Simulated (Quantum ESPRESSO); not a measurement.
## AlN: pressure against volume, fitted and tested on a withheld row

System: AlN, 1 Al and 1 N in the cell, space group F-43m. From the study “AlN (F-43m): the optical phonon under strain”.

Method: DFT LDA, scalar-relativistic, plane waves, JTH PAW pseudopotentials (Quantum ESPRESSO 7.5). Settings shared by all rows: cutoff 60 Ry, 8×8×8 k-mesh, fixed occupations, SCF threshold 1.00e-12 Ry.

Each row is one run; the cell is scaled evenly and the fractional positions agree within 0.0002.

Computed values, one withheld (times on 4 MPI ranks of Arm Neoverse V1, shared host):

| volume (Å³/atom) | pressure (GPa) | time |
| --- | --- | --- |
| 9.5896 | 15.06 | 2.3 s |
| 9.8957 | ? | 2.4 s |
| 10.202 | 0.22 | 2.5 s |
| 10.508 | -5.71 | 2.5 s |
| 10.814 | -10.83 | 2.6 s |

**Question.** Choose a law, fit it, and give the withheld pressure (volume = 9.8957 Å³/atom).

**Law.** The bulk modulus is B = −dP/d ln V, and it changes with volume, so the pressure is fitted as a parabola in u = ln(V/10.202). In symbols, P = c0 + c1 u + c2 u², with pressure in GPa.

**Fit.** Least squares on 4 rows gives c0 = 0.23239, c1 = -213.879 and c2 = 413.759.

| volume (Å³/atom) | u | computed | fit | computed − fit |
| --- | --- | --- | --- | --- |
| 9.5896 | -0.061905 | 15.06 | 15.058 | 0.002 |
| 10.202 | 0 | 0.22 | 0.232 | -0.012 |
| 10.508 | 0.029553 | -5.71 | -5.727 | 0.017 |
| 10.814 | 0.058258 | -10.83 | -10.823 | -0.007 |

At V = 10.202, where u = 0, the slope gives B = −dP/d ln V = 214 GPa. The fit crosses zero pressure at u = 0.00109, V = 10.21 Å³/atom.

**Prediction.** At volume = 9.8957 Å³/atom, u = -0.030483, so the law predicts 7.137 GPa. The computed value is 7.09 GPa, 0.047 below the prediction (0.7 % of it). The row lies between fitted rows, so this is an interpolation.

[Hosts, paths, dates, database ids (printed as entryN), source tags and the programs' standing remarks are cut or masked in the printed files.]
